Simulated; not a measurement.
# AcBr3: doping and the phonons

Aim: how do added electrons or holes change the phonons of AcBr3?

Calculated with an electronic-structure code; DFT PBEsol, scalar-relativistic, plane waves, PAW.

The database entry behind the starting cell is an old determination (1948), so it need not match the best structure at ambient conditions.

## 1. Starting point

It takes space group P6_3/m (No. 176, hexagonal). The conventional cell has a = 8.070 Å, b = 8.070 Å, c = 4.690 Å, α = 90.00°, β = 90.00°, γ = 120.00°. Ac has 9 Br at 3.20 to 3.22 Å nearest. Nearest to Br lie 3 Ac at 3.20 to 3.22 Å. Farther neighbours and most contacts between anions are not listed.

## 2. The cell as tabulated

The cell keeps its given size, so that the results do not carry the functional's error in volume. The ions relax in it.

File input.yaml:

```yaml
crystal:
  lattice:
    - [8.07, 0.0, 0.0]
    - [-4.035, 6.988825, 0.0]
    - [0.0, 0.0, 4.69]
  atoms:
    - { symbol: Ac, position: [0.333333, 0.666667, 0.25] }
    - { symbol: Ac, position: [0.666667, 0.333333, 0.75] }
    - { symbol: Br, position: [0.375, 0.292, 0.25] }
    - { symbol: Br, position: [0.083, 0.375, 0.75] }
    - { symbol: Br, position: [0.708, 0.083, 0.25] }
    - { symbol: Br, position: [0.625, 0.708, 0.75] }
    - { symbol: Br, position: [0.917, 0.625, 0.25] }
    - { symbol: Br, position: [0.292, 0.917, 0.75] }
kpoints:
  mp_grid: { grid: [3, 3, 6] }
hamiltonian:
  xc: pbesol
scf:
  occupations: { method: gaussian, width: 0.02 }
output:
  forces: true
  stress: true
  eigenvalues: true
  populations: true
  write_density: true
  write_potential: true
  elf: true
  volumetric_format: npy
relax:
  adjacent_minimum: "off"
  f_tol: 0.001
  max_steps: 60
```

Started as:

```
dft run input.yaml --threads 4 --pin off --max-ram 9216MiB --backend cpu --events-out ev --progress --plain --runs-dir out
```

Numbers of over 12 decimals in the logs are rounded to 6 here.

The log of the run:

```text
Warning: the atoms were moved onto the symmetric positions of the space group found under crystal.symmetry.tolerance 1.0e-5 (fractional; no operation is sought that the atoms, as they stand in a round, miss by more than twice it, and no atom is moved by as much as it), and the run uses the moved positions. Before a round's move an operation carried an atom to 8.07e-6 Å from where it should land, the largest such dist [...]
Warning: output.stress: scf.convergence.dr2_threshold = 1e-9 eV (the default of a walk held to its f_tol) is looser than the 8e-10 eV advised for a printed stress (1e-10 eV for each atom of the cell: 8). What an SCF threshold leaves in a stress goes as its square root, and in the free energy as the threshold itself, and one threshold admits the most on a small cell: [figures from the program's tests cut] Every solve  [...]
Ac: projections on atomic orbitals take those of the free atom [Xe 4f14] 5d10 5f0 6s2 6p6 6d1 7s2, of charge +0.00 (hamiltonian.pseudopotentials.projection_atoms); the dataset's partial waves leave at most 8.6e-6 of an orbital's norm unspanned inside its sphere
Engine: dft, aarch64-unknown-linux-gnu
Pseudopotentials: kind: paw
Pseudopotential: Ac, paw, valence charge 21, recommended cutoff 590 eV (normal), Ac.paw
Pseudopotential: Br, paw, valence charge 7, recommended cutoff 420 eV (normal), Br.paw
Functional definition: PBEsol
  exchange = pbesol_x
  correlation = pbesol_c
Crystal: 8 atoms, lattice volume = 264.515 Å³
Basis set: ecut = 590 eV, 8635 PW (Γ), exchange–correlation on 144×144×90 points (8 copies of the dense FFT grid, shifted against one another)
Bands: 51, of which v1, the nominal top of the filled ones, is band 42 counted from 1 (41 counted from 0)
Symmetry: 12 space group operations
Space group: P63/m (ITA 176), of the structure as read, at distance tolerance 6.4e-5 Å
k-points: 12 of 54
Non-local potential: Ac, projectors of the file, l = 0: 3, l = 1: 3, l = 2: 3, l = 3: 3
Non-local potential: Br, projectors of the file, l = 0: 2, l = 1: 2, l = 2: 2
PAW form: soft (Blöchl's): semilocal exchange-correlation on the pseudo side does not see the compensation charge
PAW frozen core: Ac, regenerated for the run's functional, and the local potential with it (the file was generated under x = pbe(κ = 0.804, μ = 0.219515), c = pbe(β = 0.066725))
PAW frozen core: Br, regenerated for the run's functional, and the local potential with it (the file was generated under x = pbe(κ = 0.804, μ = 0.219515), c = pbe(β = 0.066725))
PAW one-centre angular grid: Ac, 590 points (default); XC on 64 Gauss nodes
PAW one-centre angular grid: Br, 110 points (default); XC on 64 Gauss nodes
Initial density: superposition of atomic densities (chi_scale 0.1, normalization cell, long waves kept (reshape's long-wave potential 0.07 eV rms))
Initial wavefunctions: pseudopotential atomic-orbital guess
Functional: x = pbesol(κ = 0.804, μ = 0.123457), c = pbesol(β = 0.046)
SCF iter   1: F=—  HF=-48160.373046 eV  |F-HF|=—  |Δ(HF+E_count)|=         —  Δρ=6.12e-2  dr2=3.38e1  ethr=3.10e-3  ⟨swp⟩=19.3  Hψ=4519  notcnv=0
preconditioner: auto → Resta (q_TF=auto, 2.254 Å⁻¹)  ε∞=4.6  [insulator: Δε(μ)=1.895 eV  Ē_g=9.265 eV  σ=0.020 eV  W_gap=1.00  n_scr=56 (ndim 8)  ℏωp=17.7 eV  f_vac=0.064  D(μ)=0.00/eV (n_scr^D=0)  ε∞_Penn≈4.6]
SCF iter   2: F=—  HF=-48152.922721 eV  |F-HF|=—  |Δ(HF+E_count)|=    7.45e0  Δρ=1.51e-2  dr2=1.70e0  ethr=3.10e-3  ⟨swp⟩=8.4  Hψ=2110  notcnv=0  defer=55
SCF iter   3: F=—  HF=-48152.430418 eV  |F-HF|=—  |Δ(HF+E_count)|=   4.92e-1  Δρ=7.26e-3  dr2=3.17e-1  ethr=2.02e-3  ⟨swp⟩=6.2  Hψ=1159  notcnv=0  defer=51
SCF iter   4: F=—  HF=-48152.337574 eV  |F-HF|=—  |Δ(HF+E_count)|=   9.28e-2  Δρ=1.61e-3  dr2=9.70e-3  ethr=3.77e-4  ⟨swp⟩=6.1  Hψ=1247  notcnv=0  defer=53
SCF iter   5: F=—  HF=-48152.343511 eV  |F-HF|=—  |Δ(HF+E_count)|=   5.94e-3  Δρ=4.35e-4  dr2=1.45e-3  ethr=1.15e-5  ⟨swp⟩=5.2  Hψ=1099  notcnv=0  defer=49
SCF iter   6: F=—  HF=-48152.345360 eV  |F-HF|=—  |Δ(HF+E_count)|=   1.85e-3  Δρ=1.33e-4  dr2=9.95e-5  ethr=1.73e-6  ⟨swp⟩=2.8  Hψ=922  notcnv=0  defer=48
SCF iter   7: F=—  HF=-48152.345483 eV  |F-HF|=—  |Δ(HF+E_count)|=   1.22e-4  Δρ=5.15e-5  dr2=1.46e-5  ethr=1.18e-7  ⟨swp⟩=2.4  Hψ=1009  notcnv=0  defer=47
SCF iter   8: F=—  HF=-48152.345497 eV  |F-HF|=—  |Δ(HF+E_count)|=   1.46e-5  Δρ=1.51e-5  dr2=1.71e-6  ethr=1.74e-8  ⟨swp⟩=3.4  Hψ=1035  notcnv=0  defer=47
SCF iter   9: F=-48152.345498 eV  HF=-48152.345498 eV  |F-HF|=2.18e-8  |Δ(HF+E_count)|=   1.20e-6  Δρ=2.97e-6  dr2=5.22e-8  ethr=1.19e-10  ⟨swp⟩=30.2  Hψ=7697  notcnv=0
SCF 1 converged in 9 iterations: F = -48152.345498 eV  dr2 = 5.22e-8
  greatest PAW one-centre occupation: 0.994 electrons in one spin orbital (limit 2), on the Ac atom at site 1 (counted from 0), in its partial waves of l = 2
relax step   1: F+E_penalty+E_count = -48152.34549827 eV  Δ(F+E_penalty+E_count) = +0.000e0 eV  max|allowed force component| = 3.205e-1 eV/Å  Δτ_max = 0.0000 Å  (9 SCF iters, dr2 threshold 1.00e-7 eV, accepted)
Initial density: handed on by an earlier stage of this run
Initial wavefunctions: those handed on with the density
iter 1 solved again at ethr=3.83e-5 eV; its pass at ethr=3.10e-3 eV (dr2=3.21e-2 eV) is discarded
SCF iter   1: F=—  HF=-48152.438220 eV  |F-HF|=—  |Δ(HF+E_count)|=         —  Δρ=2.65e-3  dr2=3.05e-2  ethr=3.83e-5  ⟨swp⟩=3.9  Hψ=2472  notcnv=0  defer=27
preconditioner: auto → Resta (q_TF=auto, 2.254 Å⁻¹)  ε∞=3.3  [insulator: Δε(μ)=4.012 eV  Ē_g=11.537 eV  σ=0.020 eV  W_gap=1.00  n_scr=56 (ndim 8)  ℏωp=17.7 eV  f_vac=0.101  D(μ)=0.00/eV (n_scr^D=0)  ε∞_Penn≈3.3]
SCF iter   2: F=—  HF=-48152.430393 eV  |F-HF|=—  |Δ(HF+E_count)|=   7.83e-3  Δρ=1.28e-3  dr2=6.65e-3  ethr=3.64e-5  ⟨swp⟩=2.2  Hψ=853  notcnv=0  defer=27
SCF iter   3: F=—  HF=-48152.428711 eV  |F-HF|=—  |Δ(HF+E_count)|=   1.68e-3  Δρ=2.56e-4  dr2=2.99e-4  ethr=7.91e-6  ⟨swp⟩=2.4  Hψ=903  notcnv=0  defer=27
SCF iter   4: F=—  HF=-48152.428592 eV  |F-HF|=—  |Δ(HF+E_count)|=   1.20e-4  Δρ=5.02e-5  dr2=1.86e-5  ethr=3.56e-7  ⟨swp⟩=2.8  Hψ=1007  notcnv=0  defer=27
SCF iter   5: F=-48152.428616 eV  HF=-48152.428612 eV  |F-HF|=3.44e-6  |Δ(HF+E_count)|=   2.09e-5  Δρ=1.70e-5  dr2=1.49e-6  ethr=7.64e-9  ⟨swp⟩=25.7  Hψ=7365  notcnv=0
SCF 2 converged in 5 iterations: F = -48152.428616 eV  dr2 = 1.49e-6
relax step   2: F+E_penalty+E_count = -48152.42861594 eV  Δ(F+E_penalty+E_count) = -8.312e-2 eV  max|allowed force component| = 4.518e-2 eV/Å  Δτ_max = 0.0971 Å  (5 SCF iters, dr2 threshold 6.42e-6 eV, accepted)
SCF iter   1: F=—  HF=-48152.430336 eV  |F-HF|=—  |Δ(HF+E_count)|=         —  Δρ=3.13e-4  dr2=3.89e-4  ethr=4.75e-6  ⟨swp⟩=4.1  Hψ=1491  notcnv=0  defer=29
preconditioner: auto → Resta (q_TF=auto, 2.254 Å⁻¹)  ε∞=3.3  [insulator: Δε(μ)=4.023 eV  Ē_g=11.540 eV  σ=0.020 eV  W_gap=1.00  n_scr=56 (ndim 8)  ℏωp=17.7 eV  f_vac=0.098  D(μ)=0.00/eV (n_scr^D=0)  ε∞_Penn≈3.3]
SCF iter   2: F=—  HF=-48152.430246 eV  |F-HF|=—  |Δ(HF+E_count)|=   9.03e-5  Δρ=1.54e-4  dr2=8.04e-5  ethr=4.63e-7  ⟨swp⟩=2.0  Hψ=894  notcnv=0  defer=29
SCF iter   3: F=—  HF=-48152.430091 eV  |F-HF|=—  |Δ(HF+E_count)|=   1.55e-4  Δρ=3.24e-5  dr2=3.61e-6  ethr=9.57e-8  ⟨swp⟩=2.0  Hψ=807  notcnv=0  defer=29
SCF iter   4: F=—  HF=-48152.430092 eV  |F-HF|=—  |Δ(HF+E_count)|=   1.03e-7  Δρ=5.77e-6  dr2=1.51e-7  ethr=4.30e-9  ⟨swp⟩=2.0  Hψ=900  notcnv=0  defer=29
SCF iter   5: F=-48152.430092 eV  HF=-48152.430092 eV  |F-HF|=2.09e-8  |Δ(HF+E_count)|=   7.71e-8  Δρ=1.73e-6  dr2=2.31e-8  ethr=1.52e-10  ⟨swp⟩=20.0  Hψ=5350  notcnv=0
SCF 3 converged in 5 iterations: F = -48152.430092 eV  dr2 = 2.31e-8
relax step   3: F+E_penalty+E_count = -48152.43009163 eV  Δ(F+E_penalty+E_count) = -1.476e-3 eV  max|allowed force component| = 1.151e-3 eV/Å  Δτ_max = 0.0111 Å  (5 SCF iters, dr2 threshold 1.28e-7 eV, accepted)
[...]
relax step   4: F+E_penalty+E_count = -48152.43009163 eV  Δ(F+E_penalty+E_count) = -6.985e-9 eV  max|allowed force component| = 1.149e-3 eV/Å  Δτ_max = 0.0000 Å  (3 SCF iters, accepted)
SCF iter   1: F=—  HF=-48152.430095 eV  |F-HF|=—  |Δ(HF+E_count)|=         —  Δρ=7.82e-6  dr2=1.45e-7  ethr=3.00e-9  ⟨swp⟩=2.8  Hψ=1234  notcnv=0
SCF iter   2: F=—  HF=-48152.430093 eV  |F-HF|=—  |Δ(HF+E_count)|=   2.21e-6  Δρ=4.49e-6  dr2=5.07e-8  ethr=1.72e-10  ⟨swp⟩=1.9  Hψ=841  notcnv=0
SCF iter   3: F=-48152.430093 eV  HF=-48152.430093 eV  |F-HF|=1.09e-10  |Δ(HF+E_count)|=   4.10e-9  Δρ=4.45e-7  dr2=5.32e-10  ethr=1.19e-12  ⟨swp⟩=11.9  Hψ=4819  notcnv=0
SCF 5 converged in 3 iterations: F = -48152.430093 eV  dr2 = 5.32e-10
relax step   5: F+E_penalty+E_count = -48152.43009265 eV  Δ(F+E_penalty+E_count) = -1.017e-6 eV  max|allowed force component| = 4.133e-5 eV/Å  Δτ_max = 0.0003 Å  (3 SCF iters, accepted)
SCF converged after 3 iterations
Free energy (F): -48152.430093 eV
Harris-Foulkes:  -48152.430093 eV  (|F-HF|=1.09e-10)
Internal energy: -48152.430093 eV  (E = F + TS)
E sigma→0 (E₀):  -48152.430093 eV
Fermi energy:    7.009444 eV
--- Per-component energies (eV) ---
  E_band       = -1540.920733
  E_kinetic    = 1596.386661
  E_local      = -10074.540376  (includes V_loc(G=0)·N_el)
  E_nonlocal   = 1691.478794
  E_hartree    = 3632.359554
  E_xc         = -2799.697489
  E_vxc        = -1074.458201  (∫ρ·V_xc dr)
  E_paw        = -36175.098553  (= ΣΔE_a)
  E_vpaw       = -944.508768  (= ΣTr[D̂ρ^β])
  E_aug_tail   = 0.001582  (compensation charges beyond the density's cutoff)
  E_ewald      = -6024.349506
  E_core_change = 1.029240  (= ΣΔE_core)
  E_smearing   = -0.000000  (= −TS)
  E_closure    = 0.000000  (closes the sum)
  Σ components = -48152.430093   (vs F -48152.430093, Δ=0.00e0)
--- Forces (eV/Å), atoms counted from 1 ---
  atom   1  Ac    -0.00000000     0.00000000     0.00000000
  atom   2  Ac     0.00000000    -0.00000000     0.00000000
  atom   3  Br     0.00002794    -0.00003160     0.00000000
  atom   4  Br     0.00004133     0.00000840     0.00000000
  atom   5  Br     0.00001339     0.00004000     0.00000000
  atom   6  Br    -0.00002794     0.00003160     0.00000000
  atom   7  Br    -0.00004133    -0.00000840     0.00000000
  atom   8  Br    -0.00001339    -0.00004000     0.00000000
  max |Σ_I F_I| component: 3.46e-18 eV/Å
--- Stress (GPa, compression-positive) ---
       -0.330178       0.000000       0.000000
       -0.000000      -0.330178       0.000000
        0.000000       0.000000      -0.585004
  P = ⅓ Tr σ = -0.4151 GPa (-4.151 kbar)
--- Band table (eV; the first three rows and the last of 12) ---
  k-point 0: bands = [... 38 lower, 4.4781, 4.9399, 4.9989, 4.9989, 9.0199, 9.6353, 9.6353, 9.7746, ... 5 higher]
  k-point 1: bands = [... 38 lower, 4.4384, 4.4879, 4.8380, 4.8380, 9.2208, 9.5997, 9.5997, 10.2247, ... 5 higher]
  k-point 2: bands = [... 38 lower, 4.3309, 4.3309, 4.6279, 4.6279, 9.6932, 9.8291, 9.8291, 10.3780, ... 5 higher]
  k-point 11: bands = [... 38 lower, 4.5777, 4.5777, 4.6954, 4.6954, 10.3637, 10.3637, 10.4210, 10.4210, ... 5 higher]
--- Relaxed structure (5 steps of the walk, 5 accepted, 0 SCFs on fresh bases) ---
  F+E_penalty+E_count = -48152.43009265 eV   max|allowed force component| = 4.133e-5 eV/Å
  atoms:
    - { symbol: Ac, position: [0.333333, 0.666667, 0.25] }
    - { symbol: Ac, position: [0.666667, 0.333333, 0.75] }
    - { symbol: Br, position: [0.386838, 0.301080, 0.25] }
    - { symbol: Br, position: [0.085758, 0.386838, 0.75] }
    - { symbol: Br, position: [0.698920, 0.085758, 0.25] }
    - { symbol: Br, position: [0.613162, 0.698920, 0.75] }
    - { symbol: Br, position: [0.914242, 0.613162, 0.25] }
    - { symbol: Br, position: [0.301080, 0.914242, 0.75] }
--- Löwdin populations: 8 sites ---
  site symbol       q [e]
     0     Ac     20.8879
     1     Ac     20.8879
     2     Br      7.0124
     3     Br      7.0124
     4     Br      7.0124
     5     Br      7.0124
     6     Br      7.0124
     7     Br      7.0124
  spilling = 0.001783 (of n_electrons = 84.000000)
```

Elapsed: 24 s, on 4 threads of Arm Neoverse V2, shared host; peak memory 1.4 GiB; 93 s of CPU time.

Step by step:

```csv
step,energy less that of the first step (eV),largest force component (eV/Å)
1,0.0000,0.3205
2,-0.0831,0.0452
3,-0.0846,0.0012
4,-0.0846,0.0011
5,-0.0846,0.0000
```

Forces are held to the 12 operations that the run works with; a distortion that breaks them can't arise in this run.

The atoms that moved most (Å):

```csv
atom,dx,dy,dz,length
Br7,0.026,-0.083,0.000,0.087
Br5,-0.084,0.019,0.000,0.087
Br3,0.059,0.063,0.000,0.087
Br4,-0.026,0.083,0.000,0.087
Br8,0.084,-0.019,0.000,0.087
Br6,-0.059,-0.063,0.000,0.087
```

This step gave:

```
free energy                         : -48152.4301 eV
pressure                            : -0.4151 GPa
energy per atom                     : -6019.0538 eV
volume per atom                     : 33.06 Å³/atom
VBM k                               : 0, 0, 0
CBM k                               : 0, 0, 0
gap on the ground-state mesh        : 4.021 eV
direct gap on the ground-state mesh : 4.021 eV
```

Electrostatic potential energy in the ab plane at fractional z = 0.250, with atoms of Ac and Br within 0.2 Å of it. With pseudopotentials it is smooth inside the atoms' cores, unlike the true potential.

Ten even steps from '_' (-72 eV) to '@' (12 eV), each cell a mean:
```
@@@@@@@@@@@@@@@@@@@@@@@@@@%%####%%@@@@@@@@@@@@
@@@@@@@@@@@@@@@@@@@@@@@@@@@@@@@@@@@@@@@@@@@@@@
@@@@@@@@@@@@@@@@@@%%%%@@@@@@@@@@@@@@@@@@@@@@@@
@@@@@@@@@@@@@@%%%%####%%%%@@@@@@@@@@@@@@@@@@@@
@@@@@@@@@@@@%%##++==++##%%@@@@@@@@@@@@@@@@@@@@
%%@@@@@@@@%%++::____--**%%@@@@@@@@@@@@@@@@%%%%
++%%@@@@%%**..::%%__::##%%@@@@@@@@@@@@@@##==--
==%%@@%%##--::@@%%__++%%@@@@@@@@@@@@@@##::____
++%%@@%%**::..==..--##%%@@@@@@@@@@@@%%--______
%%@@@@%%**--__..==##%%@@@@@@@@@@@@@@##::____--
@@@@@@%%##**++**##%%@@@@@@@@@@@@@@@@##--::==##
@@@@@@%%%%%%%%%%%%@@@@@@@@@@@@@@@@@@%%####%%@@
@@@@@@@@@@@@@@@@@@%%%%%%@@@@@@@@@@@@@@@@@@@@@@
@@@@@@@@@@@@@@@@##++==**%%@@@@@@@@@@@@@@@@@@@@
@@@@@@@@@@@@@@##::__..==%%@@@@@@@@@@@@@@@@@@@@
@@@@@@@@@@@@%%--____..++%%@@@@@@@@@@@@@@@@@@@@
@@@@@@@@@@@@**..____--##@@@@@@@@@@@@@@@@@@@@@@
@@@@@@@@@@@@**::..--##@@@@@@@@@@@@%%%%@@@@@@@@
@@@@@@@@@@@@%%****%%@@@@@@@@@@%%++==++%%@@@@@@
@@@@@@@@@@@@@@@@@@@@@@@@@@@@##--____--%%@@@@@@
@@@@@@@@@@@@@@@@@@@@@@@@@@%%==______==%%@@@@@@
@@@@@@@@@@@@@@@@@@@@@@@@@@##::____::##@@@@@@@@
@@@@@@@@@@@@@@@@@@@@@@@@@@##--..--##@@@@@@@@@@
```
Columns run along a (8.1 Å; values clipped at the 3rd and 97th percentile), rows up along b (8.1 Å). Atoms in or near the plane, at fractional coordinates: Ac at (0.33, 0.67), Br at (0.39, 0.30), Br at (0.70, 0.09), Br at (0.91, 0.61).

Valence density in the ab plane at fractional z = 0.250, with atoms of Ac and Br within 0.2 Å of it. It is the smooth field of the valence electrons, not physical close to the nuclei.

Values in e/Å³, 12 rows by 16 columns, each cell a mean:
```
 0  0  0  0  0  0  0  0  0  1  1  0  0  0  0  0
 0  0  0  0  0  0  0  0  0  0  0  0  0  0  0  0
 0  0  0  0  0  2  2  1  0  0  0  0  0  0  0  0
 1  0  0  1  4 14  8  1  0  0  0  0  0  0  1  1
 1  0  0  1  7  8  3  0  0  0  0  0  0  1  0  1
 0  0  0  1  1  1  0  0  0  0  0  0  1  1  1  1
 0  0  0  0  0  0  0  1  0  0  0  0  0  0  0  0
 0  0  0  0  0  1  1  1  1  0  0  0  0  0  0  0
 0  0  0  0  1  1  1  1  0  0  0  0  0  0  0  0
 0  0  0  0  1  1  1  0  0  0  0  1  1  1  0  0
 0  0  0  0  0  0  0  0  0  1  1  1  1  1  0  0
 0  0  0  0  0  0  0  0  0  1  1  1  1  0  0  0
```
Columns run along a (8.1 Å), rows up along b (8.1 Å). Atoms in or near the plane, at fractional coordinates: Ac at (0.33, 0.67), Br at (0.39, 0.30), Br at (0.70, 0.09), Br at (0.91, 0.61).

ELF in the ab plane at fractional z = 0.250, with atoms of Ac and Br within 0.2 Å of it. It is the smooth field of the valence electrons, not physical close to the nuclei.

Values, 12 rows by 16 columns, each cell a mean:
```
0.02 0.01 0.01 0.01 0.01 0.01 0.03 0.20 0.61 0.83 0.84 0.77 0.56 0.23 0.02 0.01
0.39 0.25 0.07 0.02 0.03 0.16 0.29 0.28 0.23 0.31 0.33 0.19 0.05 0.01 0.12 0.33
0.81 0.67 0.24 0.11 0.46 0.63 0.62 0.68 0.37 0.05 0.02 0.01 0.03 0.30 0.69 0.82
0.84 0.76 0.25 0.51 0.50 0.10 0.24 0.67 0.31 0.02 0.01 0.03 0.37 0.80 0.76 0.60
0.84 0.55 0.32 0.67 0.33 0.25 0.58 0.42 0.07 0.02 0.02 0.22 0.73 0.68 0.08 0.22
0.63 0.17 0.30 0.64 0.65 0.54 0.34 0.30 0.36 0.19 0.06 0.38 0.80 0.72 0.57 0.79
0.12 0.03 0.07 0.16 0.21 0.45 0.73 0.83 0.78 0.49 0.11 0.31 0.67 0.74 0.64 0.42
0.01 0.01 0.02 0.21 0.67 0.77 0.41 0.55 0.84 0.53 0.11 0.10 0.17 0.15 0.08 0.03
0.01 0.01 0.14 0.63 0.86 0.31 0.11 0.64 0.71 0.24 0.16 0.38 0.49 0.48 0.31 0.08
0.01 0.03 0.38 0.79 0.89 0.79 0.78 0.62 0.22 0.32 0.71 0.77 0.79 0.85 0.66 0.20
0.00 0.06 0.40 0.67 0.72 0.62 0.36 0.11 0.33 0.78 0.54 0.09 0.50 0.88 0.66 0.16
0.00 0.02 0.08 0.14 0.12 0.06 0.03 0.19 0.68 0.84 0.41 0.43 0.83 0.75 0.35 0.04
```
Columns run along a (8.1 Å), rows up along b (8.1 Å). Atoms in or near the plane, at fractional coordinates: Ac at (0.33, 0.67), Br at (0.39, 0.30), Br at (0.70, 0.09), Br at (0.91, 0.61).

(Part 1 of 3 ends here.)

[Launcher and loader lines and one remark on files are left out of these logs.]

[Logs are printed without paths, hosts, clocks, repeated set-up lines and the standing remarks that a program may print on its own settings, such as how far it seeks lower states.]

[Hosts, paths, dates, database ids (printed as entryN), source tags and the programs' standing remarks are cut or masked in the printed files.]
